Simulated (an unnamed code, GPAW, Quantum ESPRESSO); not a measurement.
# Monolayer MgTi2S4: surface electronic structure, part 2 of 6

Aim: the bands that angle-resolved photoemission would see on monolayer MgTi2S4, and the vacuum level.

unnamed code, Quantum ESPRESSO 7.5 and GPAW 26.7.0; DFT, PBEsol, plane-wave PAW, default files, scalar-relativistic (the session's first sound run).

So far, work function, upper face (eV): step 3 (relaxing the atoms) 5.78.

## 4. Bands by layer (continued)

A(k,E), total over k along the path and E. Zero: Fermi level.

Ten even steps from '0' (0.09 eV⁻¹) to '9' (6.84 eV⁻¹), each cell a mean:
```
544454444443234444443322345455
233443322111111112234568764332
455434556677777666655554456654
322222233567777543221100001123
211001134311111343100000000122
233334320000000002333333334332
000111000000000000011221110000
000000000000000000000000000000
000001111112221110000000000000
444444444579998644444443333444
001113455653334566666666642100
012343236669997664311111124210
443111475453235446543322211244
112246522310001321343333332211
554453113100000032013443444455
445532341000000013322334445444
123223322211111222321111223421
432122100001110000121111110134
432221100000000000022100000234
112211111100000111112322223221
000000000011111100000122221000
000000000000000000000000000000
```
Columns: k along the path (Å⁻¹) from 0 to 2.89; rows upwards: E (eV) from -7.7 to 2.55.

A(k,E), top over k along the path and E. Zero: Fermi level.

Values in eV⁻¹, 12 rows by 16 columns, each cell a mean:
```
1.21 1.24 1.40 1.19 1.05 0.95 0.65 0.84 1.02 1.02 1.04 1.14 1.33 1.43 1.30 1.22
1.24 1.20 1.15 1.25 1.45 1.73 1.94 1.86 1.57 1.43 1.34 1.22 1.12 1.15 1.25 1.25
0.79 0.57 0.49 0.84 1.02 0.75 0.49 0.60 0.92 0.89 0.44 0.27 0.27 0.38 0.63 0.80
0.32 0.53 0.69 0.40 0.15 0.12 0.11 0.11 0.13 0.26 0.66 0.78 0.76 0.67 0.45 0.31
0.24 0.26 0.29 0.30 0.32 0.40 0.52 0.46 0.32 0.25 0.22 0.21 0.20 0.20 0.23 0.24
0.75 0.76 0.92 1.27 1.46 1.66 1.57 1.63 1.60 1.54 1.57 1.57 1.56 1.31 0.82 0.75
0.86 0.97 0.85 0.80 1.14 1.08 1.19 1.16 1.07 0.91 0.41 0.31 0.29 0.52 0.95 0.86
1.02 0.85 0.94 0.76 0.34 0.24 0.12 0.15 0.34 0.47 0.91 0.70 0.51 0.50 0.70 1.01
0.67 0.71 0.55 0.47 0.36 0.14 0.10 0.11 0.23 0.46 0.42 0.66 0.86 0.91 0.82 0.67
0.26 0.22 0.23 0.15 0.14 0.25 0.29 0.28 0.20 0.14 0.24 0.28 0.30 0.28 0.24 0.26
0.12 0.14 0.15 0.17 0.18 0.14 0.11 0.12 0.17 0.18 0.17 0.16 0.12 0.12 0.14 0.12
0.02 0.02 0.02 0.02 0.04 0.09 0.13 0.11 0.06 0.03 0.03 0.05 0.08 0.07 0.03 0.02
```
Columns: k along the path (Å⁻¹) from 0 to 2.89; rows upwards: E (eV) from -7.7 to 2.55.

A(k,E), middle over k along the path and E. Zero: Fermi level.

Values in eV⁻¹, 12 rows by 16 columns, each cell a mean:
```
0.48 0.41 0.34 0.30 0.27 0.23 0.17 0.20 0.27 0.30 0.37 0.42 0.57 0.54 0.48 0.49
0.39 0.37 0.39 0.50 0.70 0.91 1.06 0.99 0.82 0.70 0.58 0.45 0.37 0.39 0.42 0.40
0.20 0.15 0.16 0.24 0.27 0.24 0.20 0.22 0.26 0.24 0.14 0.09 0.08 0.10 0.15 0.20
0.11 0.14 0.16 0.10 0.06 0.07 0.08 0.07 0.06 0.08 0.17 0.20 0.20 0.16 0.12 0.10
0.09 0.10 0.13 0.16 0.22 0.32 0.42 0.37 0.24 0.15 0.11 0.09 0.09 0.08 0.09 0.09
0.27 0.29 0.34 0.43 0.60 1.00 1.22 1.13 0.81 0.57 0.52 0.54 0.55 0.42 0.30 0.27
0.18 0.14 0.18 0.79 1.57 1.96 2.04 2.09 1.65 1.50 1.12 0.78 0.65 0.35 0.15 0.18
0.25 0.52 1.26 1.12 0.98 0.63 0.16 0.28 1.06 0.50 0.71 1.00 1.11 1.28 0.70 0.26
1.11 1.53 1.10 1.30 0.87 0.17 0.10 0.13 0.40 1.29 0.72 0.62 0.69 0.93 1.45 1.10
2.03 1.26 1.26 0.70 0.21 0.27 0.29 0.28 0.23 0.44 0.99 0.56 0.46 0.48 0.88 1.98
1.21 1.28 0.88 0.61 0.52 0.37 0.25 0.30 0.46 0.57 0.93 1.28 0.94 1.08 1.43 1.26
0.11 0.12 0.08 0.07 0.10 0.23 0.34 0.29 0.15 0.08 0.09 0.35 0.76 0.63 0.25 0.11
```
Columns: k along the path (Å⁻¹) from 0 to 2.89; rows upwards: E (eV) from -7.7 to 2.55.

Peaks of A(k,E) at the labelled points: for each region the eleven nearest the zero at most, each over 6 % of that point's highest, and the highest may be left out; weight and spread sum the levels within three half widths or 0.3 eV, so near peaks share levels. Peaks of the spectral function, the first 40 of 73 rows:

```csv
point,weight on,E (eV),A (1/eV),weight near the peak,rms spread of levels (eV)
K,total,-6.26,2.835,3,0.19
K,total,-5.86,5.103,4,0.243
K,total,-4.62,4.851,2,0
K,total,-4.16,4.876,2,0.002
K,total,-3.28,4.513,2,0
K,total,-1.88,4.378,2,0
K,total,0.08,2.782,2,0.141
K,total,0.32,2.849,2,0.141
K,total,1.18,4.936,3,0.136
K,total,1.44,3.399,3,0.136
K,total,2.22,5.241,3,0.095
K,top,-6.24,0.194,0.209,0.177
K,top,-5.86,0.419,0.287,0.228
K,top,-4.6,1.136,1.41,0.208
K,top,-4.16,2.267,0.993,0.002
K,top,-3.28,2.043,0.915,0
K,top,-1.88,1.82,0.833,0
K,top,0.08,1.163,0.865,0.141
K,top,0.32,1.264,0.865,0.141
K,top,1.18,2.178,1.246,0.128
K,top,2.22,2.14,1.218,0.094
K,middle,-6.26,2.289,2.41,0.192
K,middle,-5.86,3.963,3.183,0.244
K,middle,-4.62,2.281,1.024,0
K,middle,-3.28,0.411,0.166,0
K,middle,-1.88,0.638,0.289,0
K,middle,0.06,0.394,0.231,0.132
K,middle,1.46,0.692,0.394,0.131
K,middle,2.22,0.857,0.5,0.096
Γ,total,-6.94,2.167,1,0
Γ,total,-5.38,2.202,1,0
Γ,total,-2.84,8.531,5,0.089
Γ,total,-1.84,9.589,5,0.059
Γ,total,1,6.162,6,0.148
Γ,total,1.26,8.821,6,0.148
Γ,top,-6.94,0.421,0.191,0
Γ,top,-5.38,0.712,0.325,0
Γ,top,-2.86,2.096,1.274,0.097
Γ,top,-1.86,3.451,1.801,0.057
Γ,top,0.98,2.48,2.314,0.15
```

The DOS has structure finer than the step of the table below, so its rows give means over 0.5 eV, whole bins alone (the curve runs from -17.0 to 2.27 eV). Peaks (eV: height): total -12.12: 6.36, -1.93: 9.93, -0.03: 7.99, 1.57: 11.6; S 3p -6.53: 3.65, -5.33: 3.84, -4.72: 4.92, -1.93: 7.36; Ti 3d -2.02: 2.17, -0.03: 6.21, 1.57: 9.58; S 3s -13.62: 4.27, -12.12: 5.46; Ti 4s -14.32: 0.314, -12.62: 0.247, -5.33: 0.246, -4.62: 0.223.

* holds the states left over by the projection beside any projected weight of its own, shared among the starred shells. The DOS by E, zero at the Fermi level; means over each step; 7 of 8 lines; values in states/eV/cell:

```csv
E (eV),total,S 3p,Ti 3d,S 3s,Ti 4s,Ti 4p*,Mg 3s
-16.0,0,0,0,0,0,0,0
-15.5,0.0319,2.7e-4,5.7e-5,0.0179,0.00600,7.6e-5,0.00755
-15.0,0.611,0.00805,0.00374,0.364,0.105,0.00190,0.128
-14.5,1.50,0.0282,0.0201,1.05,0.260,0.00551,0.137
-14.0,2.76,0.0534,0.0804,2.24,0.261,0.0126,0.0968
-13.5,3.06,0.0400,0.129,2.74,0.0958,0.0145,0.0328
-13.0,0.743,0.0140,0.0139,0.601,0.0914,0.00454,0.0164
-12.5,3.03,0.0760,0.160,2.51,0.232,0.0183,0.0221
-12.0,4.20,0.0869,0.366,3.62,0.0980,0.0227,0.00518
-11.5,0.0619,0.00111,0.00595,0.0540,4.8e-4,3.7e-4,2.2e-5
-11.0,0,0,0,0,0,0,0
-10.5,0,0,0,0,0,0,0
-10.0,0,0,0,0,0,0,0
-9.5,0,0,0,0,0,0,0
-9.0,0,0,0,0,0,0,0
-8.5,0,0,0,0,0,0,0
-8.0,0,0,0,0,0,0,0
-7.5,0.00455,0.00336,1.9e-4,9.3e-5,3.0e-4,2.6e-5,5.7e-4
-7.0,1.08,0.790,0.0590,0.0415,0.0557,0.00744,0.121
-6.5,3.91,2.97,0.302,0.129,0.126,0.0354,0.338
-6.0,1.49,1.23,0.0999,0.0284,0.0794,0.0217,0.0255
-5.5,2.75,2.16,0.293,0.0914,0.135,0.0443,0.0110
-5.0,3.98,3.09,0.504,0.161,0.149,0.0554,0.00712
-4.5,5.26,4.13,0.678,0.121,0.205,0.0718,0.0317
-4.0,5.08,4.10,0.655,0.0616,0.117,0.0953,0.0174
-3.5,4.57,3.62,0.742,0.0419,0.0618,0.0644,0.0146
-3.0,5.05,3.84,0.985,0.0367,0.0709,0.0661,0.0281
-2.5,5.13,3.63,1.30,0.0335,0.0279,0.0785,0.0232
-2.0,8.38,6.06,1.93,0.145,0.0432,0.116,0.0451
-1.5,1.32,1.03,0.237,0.0182,0.00797,0.0185,0.00161
-1.0,9.0e-5,7.4e-5,1.4e-5,0,0,1.2e-6,0
-0.5,0.570,0.0959,0.416,0.00241,0.00793,0.0301,0.00272
0.0,5.54,0.780,4.29,0.0316,0.0557,0.233,0.0396
0.5,1.49,0.272,1.13,0.0220,0.00600,0.0393,0.00627
1.0,3.84,0.405,2.84,0.118,0.0290,0.131,0.257
1.5,9.52,0.965,7.73,0.0931,0.0742,0.303,0.212
2.0,4.40,0.512,3.38,0.0987,0.0447,0.221,0.0286
```

This run's widths, added to any smearing of the DOS itself: Gaussian 0.2 eV, Lorentzian 0.05 eV plus 0.05 an eV of depth. Table of intensity by binding energy, zero at the Fermi level; values in % of the maximum within 13 eV:

```csv
binding energy (eV),21.2 eV,100 eV,1486.7 eV,5414.7 eV
-1,0.704,0.789,0.513,0.274
0,42.6,70.0,12.1,3.25
1,3.37,3.35,1.99,0.768
2,98.9,94.8,53.4,17.0
3,61.4,54.6,33.1,9.75
4,58.8,48.3,34.7,11.5
5,43.8,35.6,30.5,13.2
6,21.2,15.7,15.5,6.69
7,13.1,9.90,11.2,5.67
8,1.58,1.56,2.42,1.78
9,0.700,1.13,2.57,2.30
10,0.417,1.47,4.32,4.18
11,0.282,3.69,12.1,12.0
12,-,27.2,89.8,89.7
13,-,15.0,57.2,57.7
14,-,16.4,71.5,72.7
15,-,5.28,23.4,23.7
16,-,1.40,5.75,5.81
17,-,0.671,2.60,2.61
```

Maxima picked by a test of local sharpness, so broad peaks and shoulders can be missing; peaks within 0.45 eV of a curve's cut are left out. Valence peaks, by row:

```csv
photon energy (eV),binding energy (eV),height (% of the maximum within 13 eV),main shell,its share (%)
21.2,6.45,32.45,S 3p,89.17
21.2,4.6,57.69,S 3p,85.36
21.2,4.05,58.86,S 3p,85.87
21.2,3.9,58.86,S 3p,85.62
21.2,3.05,61.85,S 3p,80.28
21.2,2,100,S 3p,76.72
21.2,0.1,60.92,Ti 3d,81.71
100,13.7,19.07,S 3s,85.19
100,12.15,29.92,S 3s,80.86
100,6.45,24.14,S 3p,69.73
100,4.6,47.29,S 3p,64.46
100,4.1,48.47,S 3p,66.99
100,3,54.74,S 3p,57.58
100,2,95.89,S 3p,53.72
100,0.1,100,Ti 3d,91.89
1487,13.7,81.86,S 3s,97.1
1487,12.2,100,S 3s,97.67
1487,6.45,24.85,S 3p,68.61
1487,4.65,37.53,S 3p,75.52
1487,3.1,33.75,S 3p,84.62
1487,1.95,54.28,S 3p,79.88
1487,0.1,17.3,Ti 3d,49.89
5415,13.7,83.08,S 3s,97.3
5415,12.2,100,S 3s,98.21
5415,6.5,11.37,S 3s,41.14
5415,4.7,14.93,S 3p,43.63
5415,3.1,10.08,S 3p,65.99
5415,1.95,17.44,S 3p,57.66
5415,0.1,4.562,S 3p,30.99
```

The planar mean, electrostatic potential oscillates, so the rows of the table below give means over windows of 1.62 Å about each position, cut where the curve ends. Its maxima inside the range that stand out by 2 % of the span (Å: eV): 9.9: -4.47, 11.5: -3.80, 12.8: -3.80, 14.5: -4.47. Its minima: 9.1: -9.19, 10.7: -7.55, 12.2: -10.6, 13.7: -7.55, 15.3: -9.19.

From the Fermi level. The planar mean, electrostatic potential by z; means over each step:

z (Å), planar mean, electrostatic potential (eV) and a bar from the least value:
```
     0.81        5.8 ##############################
     2.43        5.8 ##############################
     4.05        5.8 ##############################
     5.67        5.6 ##############################
     7.29       -2.7 ###########
     8.91       -7.6 
    10.53       -6.2 ###
    12.15       -6.9 ##
    13.77       -6.2 ###
    15.39       -7.6 
    17.01       -2.9 ###########
    18.63        5.5 #############################
    20.25        5.8 ##############################
    21.87        5.8 ##############################
    23.49        5.8 ##############################
```

The intensity has structure finer than the step of the table below, so its rows give means over 0.5 eV, whole bins alone (the curve runs from -17.0 to 1.38 eV). Peaks (eV: height): S K-beta -2.23: 99.9; S K-beta, E along x -3.62: 118; S K-beta, E along y -3.62: 118; S K-beta, E along z -4.92: 99.7, -1.93: 141; S L2,3 -13.72: 84.1, -12.22: 99.9.

Shapes are the site's partial DOS without matrix elements, which overweights lines from ligand s bands. The intensity by emission energy less the core level's binding energy, zero at the Fermi level; means over each step; values in % of the unpolarised maximum:

```csv
emission energy less the core level's binding energy (eV),S K-beta,"S K-beta, E along x","S K-beta, E along y","S K-beta, E along z","S L2,3",Ti L-alpha,"Mg L2,3"
-16.5,0.504,0.477,0.477,0.556,4.01,0.339,3.36
-16.0,0.587,0.548,0.548,0.663,6.44,0.455,6.76
-15.5,0.718,0.657,0.657,0.838,12.3,0.676,17.1
-15.0,0.928,0.832,0.832,1.12,25.5,1.15,34.9
-14.5,1.21,1.06,1.06,1.51,48.0,2.14,42.2
-14.0,1.46,1.24,1.24,1.92,74.7,3.65,34.5
-13.5,1.59,1.29,1.29,2.18,78.7,4.43,20.8
-13.0,1.75,1.39,1.39,2.48,68.8,4.87,12.7
-12.5,2.05,1.57,1.57,3.02,89.5,7.60,9.49
-12.0,2.10,1.60,1.60,3.11,86.9,8.53,5.40
-11.5,1.87,1.55,1.55,2.51,39.8,4.65,2.71
-11.0,1.79,1.63,1.63,2.12,14.7,2.03,1.73
-10.5,1.95,1.86,1.86,2.14,7.39,1.20,1.38
-10.0,2.28,2.21,2.21,2.42,4.59,0.927,1.27
-9.5,2.81,2.75,2.75,2.93,3.20,0.853,1.33
-9.0,3.64,3.57,3.57,3.77,2.39,0.894,1.59
-8.5,5.05,4.96,4.96,5.23,1.90,1.05,2.25
-8.0,7.81,7.67,7.67,8.10,1.63,1.43,4.17
-7.5,14.4,14.1,14.1,15.0,1.75,2.55,13.9
-7.0,28.8,28.1,28.1,30.3,3.09,6.12,56.9
-6.5,43.7,42.8,42.8,45.6,4.42,10.7,91.2
-6.0,47.9,46.3,46.3,51.2,3.41,11.3,38.5
-5.5,58.1,50.7,50.7,72.8,4.67,17.0,11.2
-5.0,75.2,64.5,64.5,96.5,6.49,26.8,8.38
-4.5,87.8,89.8,89.8,84.0,5.40,33.2,12.0
-4.0,92.3,112,112,52.6,3.54,36.1,9.94
-3.5,92.1,117,117,41.5,2.61,42.0,9.05
-3.0,91.7,112,112,50.7,2.09,51.9,11.5
-2.5,95.7,100,100,86.7,2.65,69.2,13.3
-2.0,93.3,73.5,73.5,133,4.80,74.1,16.0
-1.5,54.2,35.3,35.3,91.8,2.13,32.0,4.20
-1.0,22.4,15.7,15.7,35.4,0.494,13.3,0.753
-0.5,14.2,10.2,10.2,21.4,0.560,49.3,3.75
0.0,11.6,7.93,7.93,17.5,0.773,81.4,8.28
0.5,6.52,4.96,4.96,8.89,0.297,18.6,1.07
1.0,3.96,3.37,3.37,4.91,0.211,3.78,0.224
```

Window up to 2.3 eV. Shell moments, by row:

```csv
element,shell,occupied states an atom,centre of occupied part (eV),rms width of occupied part (eV),centre up to the window's top (eV),rms width up to the window's top (eV)
S,3s,1.766,-12.51,2.369,-12.15,3.221
S,3p,4.689,-3.875,1.756,-3.535,2.136
Ti,4s,0.5686,-9.157,4.692,-8.402,5.277
Ti,4p*,0.2339,-3.833,3.371,-1.356,3.621
Ti,3d,2.868,-3.138,3.115,-0.4406,2.977
Mg,3s,0.5682,-8.938,4.565,-5.722,6.057
Mg,3p*,0.1727,-2.769,2.019,-0.4808,2.541
```

Shapes are the site's partial DOS without matrix elements, which overweights lines from ligand s bands. Emission peaks, by row:

```csv
line,energy (eV),height (%)
S K-beta,-3.9,92.73
S K-beta,-2.2,100
"S K-beta, E along x",-3.6,118
"S K-beta, E along y",-3.6,118
"S K-beta, E along z",-4.9,99.91
"S K-beta, E along z",-1.95,140.8
"S L2,3",-13.7,84.17
"S L2,3",-12.25,100
"S L2,3",-4.95,6.669
"S L2,3",-2,5.3
Ti L-alpha,-12.15,9.297
Ti L-alpha,-6.35,11.48
Ti L-alpha,-2.15,82.07
Ti L-alpha,-0.1,100
"Mg L2,3",-14.55,43.08
"Mg L2,3",-6.55,100
"Mg L2,3",-4.4,12.96
"Mg L2,3",-3.05,11.98
"Mg L2,3",-2.1,18.64
"Mg L2,3",-0.1,10.83
```

The spectra weight each projected shell by its atomic cross section (Dirac–Hartree–Slater) and angular factor, for linear light with the analyser at 10° from the polarisation. Broadening, on top of any smearing of the DOS itself: a Gaussian of 0.2 eV and a Lorentzian of 0.05 eV plus 0.05 times the binding energy (full widths), Fermi edge at 300 K. Each atom is damped by exp[−depth/(λ cos θ)], θ = 0° from the normal, λ from the universal curve. Curves are cut 10 eV under the photon energy, above any shell that the free atom's threshold puts out of reach, or at the lower edge of the window: 11.2 eV at 21.2 eV, 17.1 eV at 100 eV, 17.1 eV at 1486.7 eV and 17.1 eV at 5414.7 eV. A star in tables and legends marks shells that hold the states left over by the projection (1.5 % of the filled ones), a stand-in for orbitals that the files don't project on. Dipole terms alone, which is rough above 3 keV; no background, satellites or final-state effects.

How the area divides among the shells (%):

```csv
shell,21.2 eV,100 eV,1486.7 eV,5414.7 eV
S 3s,0.0,18.0,62.9,85.0
S 3p,77.7,43.3,30.9,9.6
Ti 4s,0.2,0.5,2.3,4.0
Ti 3d,21.9,37.7,2.8,0.3
```

Cross sections used, in Mb an electron:

```csv
shell,21.2 eV,100 eV,1486.7 eV,5414.7 eV
S 3s,-,0.12,9.8e-4,4.3e-5
S 3p,1.1,0.13,2.5e-4,3.5e-6
Ti 4s,0.081,0.022,2.3e-4,1.3e-5
Ti 3d,2.5,0.44,9.2e-5,4.4e-7
```

Regions along c: top from 14.5 to 20.7 Å, middle from 10.0 to 14.3 Å.

States with weight above 0.08 nearest the zero at K of the zone, within the window kept, -7.0 to 2.6 eV (levels that the program groups as degenerate share a row):

```csv
E (eV),"weight, total","weight, top","weight, middle"
-4.16,1.00,0.50,0.00
-4.16,1.00,0.50,0.01
-3.28,2.00,0.92,0.17
-1.88,2.00,0.83,0.29
0.05,1.00,0.41,0.16
0.34,1.00,0.46,0.07
1.18,2.00,0.91,0.12
1.47,1.00,0.34,0.28
2.21,2.00,0.82,0.32
2.41,1.00,0.40,0.18
```

States with weight above 0.08 nearest the zero at Γ of the zone, within the window kept, -7.0 to 2.6 eV (levels that the program groups as degenerate share a row):

```csv
E (eV),"weight, total","weight, top","weight, middle"
-3.00,1.00,0.38,0.22
-2.88,2.00,0.40,1.09
-2.76,2.00,0.49,0.92
-1.91,2.00,0.79,0.39
-1.82,2.00,0.73,0.49
-1.75,1.00,0.28,0.37
0.95,1.00,0.41,0.14
0.97,1.00,0.43,0.09
1.23,2.00,0.75,0.46
1.31,2.00,0.72,0.53
```

States with weight above 0.08 nearest the zero at M of the zone, within the window kept, -7.0 to 2.6 eV (levels that the program groups as degenerate share a row):

```csv
E (eV),"weight, total","weight, top","weight, middle"
-2.21,1.00,0.38,0.20
-2.18,1.00,0.45,0.10
-2.01,1.00,0.39,0.20
-0.19,1.00,0.43,0.10
-0.14,1.00,0.43,0.11
1.64,1.00,0.47,0.06
1.71,1.00,0.48,0.04
1.74,1.00,0.34,0.28
1.74,1.00,0.39,0.19
1.97,1.00,0.45,0.08
```

The largest force component on a free atom is 0.100 eV/Å. The relaxation held a dispersion term that this run leaves out, so the two needn't agree; the term doesn't enter the levels. At the Fermi level the DOS is 7.39 states/eV a cell, and on the broadened curves Ti 3d holds 78 % of the total there.

The run (unnamed code, SCF, states at listed k-points, fields at the nuclei and DOS, PBEsol, MgTi2S4, 7 atoms, k-mesh 12×12×1, cutoff 420 eV) took 9.1 s on 8 threads of Arm Neoverse N1, shared host.

(Continued in part 3 of 6.)

[Logs are printed without paths, hosts, clocks, repeated set-up lines and the standing remarks that a program may print on its own settings, such as how far it seeks lower states.]

[Hosts, paths, dates, database ids (printed as entryN), source tags and the programs' standing remarks are cut or masked in the printed files.]

[Maps of the electrostatic potential energy from the unnamed code leave out the sawtooth potential of an applied field or a dipole correction, so their vacuum need not be flat; work functions include it.]
